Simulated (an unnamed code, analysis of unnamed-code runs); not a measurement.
**Na2WO4 (Fd-3m), nudged elastic band: H turning about O (q = +1)**

How high is the barrier when H changes place in Na2WO4 (Fd-3m)? The case: H turning about O, charge +1, in a cell of 112 host atoms with 1 H put in.

Calculated with the unnamed code; plane-wave PAW DFT, PBEsol; nudged elastic band between two relaxed defect structures at fixed charge in a uniform background.

### 1. Set-up

The cell holds 113 atoms: 32 Na, 16 W, 64 O and 1 H. Cell: a = 12.882 Å, b = 12.882 Å, c = 12.882 Å, α = 60.0°, β = 60.0°, γ = 60.0°. It derives from Na2WO4 (space group Fd-3m). Nearest the centre at fractional (0.782, 0.393, 0.432): H113 at 0.50 Å, O63 at 0.86 Å, W61 at 1.02 Å, O66 at 2.22 Å, O64 at 2.22 Å, O65 at 2.53 Å, Na102 at 2.88 Å, Na72 at 2.88 Å. The cell carries charge +1.

The cell's shortest repeat is 12.9 Å.

### 2. Relaxation of the start point, charge +1

A barrier is counted from a minimum, so both ends are relaxed first. Small random displacements break the symmetry of the ideal sites, so that the defect can distort if it gains by it. The charge of +1 is set by the electron count, and a uniform background keeps the cell neutral.

File qp1_c112k1s.start/input.yaml:

```yaml
crystal:
  lattice:
    - [0.0, 9.10910604, 9.10910604]
    - [9.10910604, 0.0, 9.10910604]
    - [9.10910604, 9.10910604, 0.0]
  atoms:
    - { symbol: Na, position: [0.3125, 0.0625, 0.0625] }
    - { symbol: Na, position: [0.0625, 0.3125, 0.0625] }
    - { symbol: Na, position: [0.0625, 0.0625, 0.3125] }
[... 2 atom lines left out ...]
    - { symbol: W, position: [0.25, 0.25, 0.25] }
[... 3 atom lines left out ...]
    - { symbol: O, position: [0.43164399, 0.43164399, 0.43164399] }
[... 1 atom line left out ...]
    - { symbol: O, position: [0.19335601, 0.41993196, 0.19335601] }
    - { symbol: O, position: [0.19335601, 0.19335601, 0.41993196] }
    - { symbol: O, position: [0.19335601, 0.19335601, 0.19335601] }
[... 1 atom line left out ...]
    - { symbol: Na, position: [0.0625, 0.3125, 0.5625] }
[... 1 atom line left out ...]
    - { symbol: Na, position: [0.0625, 0.0625, 0.5625] }
[... 4 atom lines left out ...]
    - { symbol: O, position: [0.43164399, 0.43164399, 0.70506804] }
[... 1 atom line left out ...]
    - { symbol: O, position: [0.41993196, 0.19335601, 0.69335601] }
[... 5 atom lines left out ...]
    - { symbol: Na, position: [0.0625, 0.5625, 0.3125] }
    - { symbol: Na, position: [0.0625, 0.5625, 0.0625] }
[... 3 atom lines left out ...]
    - { symbol: O, position: [0.43164399, 0.70506804, 0.43164399] }
[... 6 atom lines left out ...]
    - { symbol: Na, position: [0.3125, 0.5625, 0.5625] }
[... 9 atom lines left out ...]
    - { symbol: O, position: [0.41993196, 0.69335601, 0.69335601] }
[... 7 atom lines left out ...]
    - { symbol: W, position: [0.875, 0.375, 0.375] }
    - { symbol: W, position: [0.75, 0.25, 0.25] }
    - { symbol: O, position: [0.70506804, 0.43164399, 0.43164399] }
    - { symbol: O, position: [0.93164399, 0.20506804, 0.43164399] }
    - { symbol: O, position: [0.93164399, 0.43164399, 0.20506804] }
    - { symbol: O, position: [0.93164399, 0.43164399, 0.43164399] }
    - { symbol: O, position: [0.91993196, 0.19335601, 0.19335601] }
    - { symbol: O, position: [0.69335601, 0.41993196, 0.19335601] }
    - { symbol: O, position: [0.69335601, 0.19335601, 0.41993196] }
[... 1 atom line left out ...]
    - { symbol: Na, position: [0.8125, 0.0625, 0.5625] }
    - { symbol: Na, position: [0.5625, 0.3125, 0.5625] }
    - { symbol: Na, position: [0.5625, 0.0625, 0.8125] }
[... 2 atom lines left out ...]
    - { symbol: W, position: [0.75, 0.25, 0.75] }
[... 2 atom lines left out ...]
    - { symbol: O, position: [0.93164399, 0.43164399, 0.70506804] }
[... 1 atom line left out ...]
    - { symbol: O, position: [0.91993196, 0.19335601, 0.69335601] }
    - { symbol: O, position: [0.69335601, 0.41993196, 0.69335601] }
    - { symbol: O, position: [0.69335601, 0.19335601, 0.91993196] }
    - { symbol: O, position: [0.69335601, 0.19335601, 0.69335601] }
    - { symbol: Na, position: [0.8125, 0.5625, 0.0625] }
[... 1 atom line left out ...]
    - { symbol: Na, position: [0.5625, 0.5625, 0.3125] }
[... 2 atom lines left out ...]
    - { symbol: W, position: [0.75, 0.75, 0.25] }
[... 4 atom lines left out ...]
    - { symbol: O, position: [0.91993196, 0.69335601, 0.19335601] }
[... 1 atom line left out ...]
    - { symbol: O, position: [0.69335601, 0.69335601, 0.41993196] }
    - { symbol: O, position: [0.69335601, 0.69335601, 0.19335601] }
    - { symbol: Na, position: [0.8125, 0.5625, 0.5625] }
[... 1 atom line left out ...]
    - { symbol: Na, position: [0.5625, 0.5625, 0.8125] }
    - { symbol: Na, position: [0.5625, 0.5625, 0.5625] }
[... 4 atom lines left out ...]
    - { symbol: O, position: [0.93164399, 0.93164399, 0.70506804] }
[... 5 atom lines left out ...]
    - { symbol: H, position: [0.781749, 0.432057, 0.432057] }
total_charge: 1
basis:
  ecutwfc: 420
  xc_grid: 2
hamiltonian:
  xc: pbesol
kpoints:
  mp_grid: { grid: [1, 1, 1], shift: [0.25, 0.25, 0.25] }
scf:
  occupations: { method: fixed }
  max_iter: 120
output:
  forces: true
relax:
  f_tol: 0.02
  max_steps: 70
  random_displacement: { amplitude: 0.03, seed: 1157 }
```

Started as:

```console
dft run input.yaml --threads 32 --pin off --max-ram 84787MiB --backend cuda --events-out ev --progress --plain --runs-dir out --max-vram 78GiB
```

Numbers of over 12 decimals in the logs are rounded to 6 here.

Output:

```text
[... repeated set-up lines and file paths are left out, and long positions are rounded to six places ...]
The last accepted step is kept in <dir> (removed where the run ends without a failure and the disk answers)
Engine: dft, aarch64-unknown-linux-gnu
Pseudopotentials: kind: paw
Pseudopotential: Na, paw, valence charge 9, recommended cutoff 420 eV (normal), Na.paw
Pseudopotential: W, paw, valence charge 14, recommended cutoff 420 eV (normal), W.paw
Pseudopotential: O, paw, valence charge 6, recommended cutoff 420 eV (normal), O.paw
Pseudopotential: H, paw, valence charge 1, recommended cutoff 420 eV (normal), H.paw
Functional definition: PBEsol
  exchange = pbesol_x
  correlation = pbesol_c
[...]
Crystal: 113 atoms, lattice volume = 1511.671 Å³
Basis set: ecut = 420 eV, 29603 PW (Γ), exchange–correlation on 180×180×180 points (8 copies of the dense FFT grid, shifted against one another)
Bands: 561, of which v1, the nominal top of the filled ones, is band 448 counted from 1 (447 counted from 0)
Symmetry: 1 space group operations
k-points: 1
Non-local potential: Na, projectors of the file, l = 0: 3, l = 1: 2, l = 2: 1
Non-local potential: W, projectors of the file, l = 0: 3, l = 1: 2, l = 2: 2, l = 3: 1
Non-local potential: O, projectors of the file, l = 0: 2, l = 1: 2, l = 2: 1
Non-local potential: H, projectors of the file, l = 0: 2, l = 1: 1
PAW form: soft (Blöchl's): semilocal exchange-correlation on the pseudo side does not see the compensation charge
PAW frozen core: Na, regenerated for the run's functional, and the local potential with it (the file was generated under x = pbe(κ = 0.804, μ = 0.219515), c = pbe(β = 0.066725))
PAW frozen core: W, regenerated for the run's functional, and the local potential with it (the file was generated under x = pbe(κ = 0.804, μ = 0.219515), c = pbe(β = 0.066725))
PAW frozen core: O, regenerated for the run's functional, and the local potential with it (the file was generated under x = pbe(κ = 0.804, μ = 0.219515), c = pbe(β = 0.066725))
PAW one-centre angular grid: Na, 110 points (default); XC on 64 Gauss nodes
PAW one-centre angular grid: W, 590 points (default); XC on 64 Gauss nodes
PAW one-centre angular grid: O, 110 points (default); XC on 64 Gauss nodes
PAW one-centre angular grid: H, 110 points (default); XC on 64 Gauss nodes
Initial density: superposition of atomic densities (neutral atoms scaled as one to the charged cell's electrons: chi_scale 0, normalization atom), corrected by the library's trained network
Initial wavefunctions: pseudopotential atomic-orbital guess
[...]
Functional: x = pbesol(κ = 0.804, μ = 0.123457), c = pbesol(β = 0.046)
SCF iter   1: F=—  HF=-247319.465486 eV  |F-HF|=—  |Δ(HF+E_count)|=         —  Δρ=1.54e-2  dr2=4.62e0  ethr=1.77e-3  ⟨swp⟩=5.0  Hψ=2064  notcnv=0  defer=111
preconditioner: auto → Resta (q_TF=auto, 2.501 Å⁻¹)  ε∞=3.4  [insulator: Δε(μ)=3.100 eV  Ē_g=16.242 eV  n_scr=410 (ndim 8)  ℏωp=25.3 eV  f_vac=0.048  ε∞_Penn≈3.4]
SCF iter   2: F=—  HF=-247318.602568 eV  |F-HF|=—  |Δ(HF+E_count)|=   8.63e-1  Δρ=7.36e-3  dr2=1.05e0  ethr=5.16e-4  ⟨swp⟩=3.0  Hψ=957  notcnv=0  defer=111
[...]
SCF iter   9: F=-247318.317714 eV  HF=-247318.317711 eV  |F-HF|=2.97e-6  |Δ(HF+E_count)|=   2.81e-6  Δρ=2.26e-5  dr2=7.25e-6  ethr=1.12e-9  ⟨swp⟩=3.0  Hψ=1805  notcnv=0
SCF 1 converged in 9 iterations: F = -247318.317714 eV  dr2 = 7.25e-6
  greatest PAW one-centre occupation: 1.000 electrons in one spin orbital (limit 2), on the W atom at site 102 (counted from 0), in its partial waves of l = 0
relax step   1: F+E_penalty+E_count = -247318.31771390 eV  Δ(F+E_penalty+E_count) = +0.000e0 eV  max|allowed force component| = 2.893e1 eV/Å  Δτ_max = 0.0000 Å  (9 SCF iters, dr2 threshold 1.00e-5 eV, accepted)
[... the SCF cycles and remarks between the steps are left out from here to the last step ...]
relax step   2: F+E_penalty+E_count = -247325.06371625 eV  Δ(F+E_penalty+E_count) = -6.746e0 eV  max|allowed force component| = 1.013e1 eV/Å  Δτ_max = 0.1996 Å  (7 SCF iters, dr2 threshold 1.00e-4 eV, accepted)
relax step   5: F+E_penalty+E_count = -247327.96214545 eV  Δ(F+E_penalty+E_count) = -3.847e-1 eV  max|allowed force component| = 1.205e0 eV/Å  Δτ_max = 0.2000 Å  (6 SCF iters, dr2 threshold 1.00e-4 eV, accepted)
relax step   8: F+E_penalty+E_count = -247328.35977820 eV  Δ(F+E_penalty+E_count) = -1.202e-1 eV  max|allowed force component| = 3.803e-1 eV/Å  Δτ_max = 0.2000 Å  (6 SCF iters, dr2 threshold 1.00e-4 eV, accepted)
relax step  11: F+E_penalty+E_count = -247328.47922839 eV  Δ(F+E_penalty+E_count) = +4.986e-2 eV  max|allowed force component| = 8.291e-1 eV/Å  Δτ_max = 0.2000 Å  (7 SCF iters, dr2 threshold 1.00e-4 eV, rejected (line search))
[...]
SCF 13 converged in 7 iterations: F = -247328.551113 eV  dr2 = 8.86e-7
[...]
relax step  14: F+E_penalty+E_count = -247328.55848609 eV  Δ(F+E_penalty+E_count) = -2.238e-3 eV  max|allowed force component| = 1.125e-1 eV/Å  Δτ_max = 0.0242 Å  (8 SCF iters, accepted)
[...]
SCF 16 converged in 6 iterations: F = -247328.559089 eV  dr2 = 4.66e-8
[...]
- { symbol: O, position: [0.195767, 0.694632, 0.692285] }
    - { symbol: Na, position: [0.811963, 0.062930, 0.063335] }
    - { symbol: Na, position: [0.561639, 0.314058, 0.062868] }
    - { symbol: Na, position: [0.562695, 0.062826, 0.311671] }
    - { symbol: Na, position: [0.563015, 0.062958, 0.060747] }
    - { symbol: W, position: [0.884950, 0.371349, 0.374001] }
    - { symbol: W, position: [0.751506, 0.251443, 0.250456] }
    - { symbol: O, position: [0.707842, 0.427409, 0.458670] }
    - { symbol: O, position: [0.940418, 0.203840, 0.427787] }
    - { symbol: O, position: [0.928611, 0.431416, 0.206934] }
    - { symbol: O, position: [0.948095, 0.424178, 0.424903] }
    - { symbol: O, position: [0.921266, 0.195250, 0.192759] }
    - { symbol: O, position: [0.695330, 0.421595, 0.196263] }
    - { symbol: O, position: [0.697151, 0.195696, 0.420641] }
    - { symbol: O, position: [0.693588, 0.195755, 0.194234] }
    - { symbol: Na, position: [0.815445, 0.055035, 0.562455] }
    - { symbol: Na, position: [0.555990, 0.309051, 0.566540] }
    - { symbol: Na, position: [0.562232, 0.058038, 0.813223] }
    - { symbol: Na, position: [0.563512, 0.062715, 0.561392] }
    - { symbol: W, position: [0.874679, 0.374729, 0.873151] }
    - { symbol: W, position: [0.752418, 0.245788, 0.745923] }
    - { symbol: O, position: [0.704642, 0.431450, 0.928653] }
    - { symbol: O, position: [0.930772, 0.204980, 0.931009] }
    - { symbol: O, position: [0.930518, 0.429694, 0.702969] }
    - { symbol: O, position: [0.930951, 0.432168, 0.929363] }
    - { symbol: O, position: [0.921293, 0.191018, 0.690637] }
    - { symbol: O, position: [0.696675, 0.417625, 0.666679] }
    - { symbol: O, position: [0.692947, 0.199859, 0.914500] }
    - { symbol: O, position: [0.699542, 0.182468, 0.693604] }
    - { symbol: Na, position: [0.811818, 0.565295, 0.058012] }
    - { symbol: Na, position: [0.562181, 0.812637, 0.062175] }
    - { symbol: Na, position: [0.556772, 0.566501, 0.310977] }
    - { symbol: Na, position: [0.563154, 0.562809, 0.061409] }
    - { symbol: W, position: [0.876123, 0.875316, 0.373303] }
    - { symbol: W, position: [0.749293, 0.748285, 0.251807] }
    - { symbol: O, position: [0.706200, 0.932561, 0.430131] }
    - { symbol: O, position: [0.932500, 0.705269, 0.429611] }
    - { symbol: O, position: [0.931874, 0.932552, 0.203496] }
    - { symbol: O, position: [0.933545, 0.931635, 0.429477] }
    - { symbol: O, position: [0.919071, 0.690015, 0.196382] }
    - { symbol: O, position: [0.693378, 0.918144, 0.193803] }
    - { symbol: O, position: [0.692480, 0.690623, 0.422220] }
    - { symbol: O, position: [0.693377, 0.689068, 0.196912] }
    - { symbol: Na, position: [0.814240, 0.566531, 0.560116] }
    - { symbol: Na, position: [0.563784, 0.815869, 0.562499] }
    - { symbol: Na, position: [0.561837, 0.565332, 0.811782] }
    - { symbol: Na, position: [0.535120, 0.589739, 0.564811] }
    - { symbol: W, position: [0.875133, 0.874141, 0.875162] }
    - { symbol: W, position: [0.750737, 0.748918, 0.748965] }
    - { symbol: O, position: [0.705199, 0.930996, 0.931441] }
    - { symbol: O, position: [0.932019, 0.704088, 0.932651] }
    - { symbol: O, position: [0.932750, 0.930090, 0.705185] }
    - { symbol: O, position: [0.929881, 0.932755, 0.931678] }
    - { symbol: O, position: [0.920637, 0.692791, 0.692463] }
    - { symbol: O, position: [0.693933, 0.918723, 0.691846] }
    - { symbol: O, position: [0.693668, 0.693249, 0.918807] }
    - { symbol: O, position: [0.694653, 0.691454, 0.692383] }
    - { symbol: H, position: [0.701495, 0.421920, 0.546863] }
```

It took 15 s on 1 × NVIDIA GB200 with 32 threads of Arm Neoverse V2, shared host; peak memory 1.4 GiB.

Step by step:

```
step  energy less that of the first step (eV)  largest force component (eV/Å)
   1                                   0.0000                         28.9335
   2                                  -6.7460                         10.1337
   3                                  -8.3849                          5.6456
   4                                  -9.2597                          1.3880
   5                                  -9.6444                          1.2049
   6                                  -9.8929                          0.8336
   7                                  -9.9218                          0.8886
   8                                 -10.0421                          0.3803
   9                                 -10.1368                          0.3122
  10                                 -10.2114                          0.4572
  11                                 -10.1615                          0.8291
  12                                 -10.2385                          0.1379
  13                                 -10.2334                          0.1397
  14                                 -10.2408                          0.1125
  15                                 -10.2412                          0.0337
  16                                 -10.2414                          0.0065
```

Relaxation steps 11, 13 were tried and not accepted.

The atoms that moved most (Å, from the sites as typed, ahead of the random displacement, the mean shift of all atoms taken out):

```csv
atom,dx,dy,dz,length
H113,0.952,0.315,-0.824,1.298
Na102,0.267,-0.228,-0.002,0.352
O63,0.206,0.271,-0.014,0.341
O82,-0.266,-0.213,0.008,0.341
O66,-0.131,0.088,0.081,0.178
O84,-0.099,0.059,-0.044,0.123
W61,-0.044,0.082,0.057,0.109
O53,0.094,0.013,0.032,0.100
```

Neighbours of H113 at the end:

```
 atom  distance (Å)
  O63         1.065
  O82         1.487
Na102         2.166
  W61         2.370
  W76         2.555
  O84         2.700
 Na72         2.752
  O66         2.760
```

Read from the output:

```
free energy                                                                                       : -247328.5591 eV
r.m.s. move of the farther half of the atoms                                                      : 0.02278 Å
largest move from the ideal geometry of this structure, a common shift of the far atoms taken out : 1.308 Å
```

The relaxation gained 10.241 eV and ended with a largest force component of 0.0065 eV/Å.

(Continued in part 2 of 3.)

[Logs are printed without paths, hosts, clocks, repeated set-up lines and the standing remarks that a program may print on its own settings, such as how far it seeks lower states.]

[Hosts, paths, dates, database ids (printed as entryN), source tags and the programs' standing remarks are cut or masked in the printed files.]
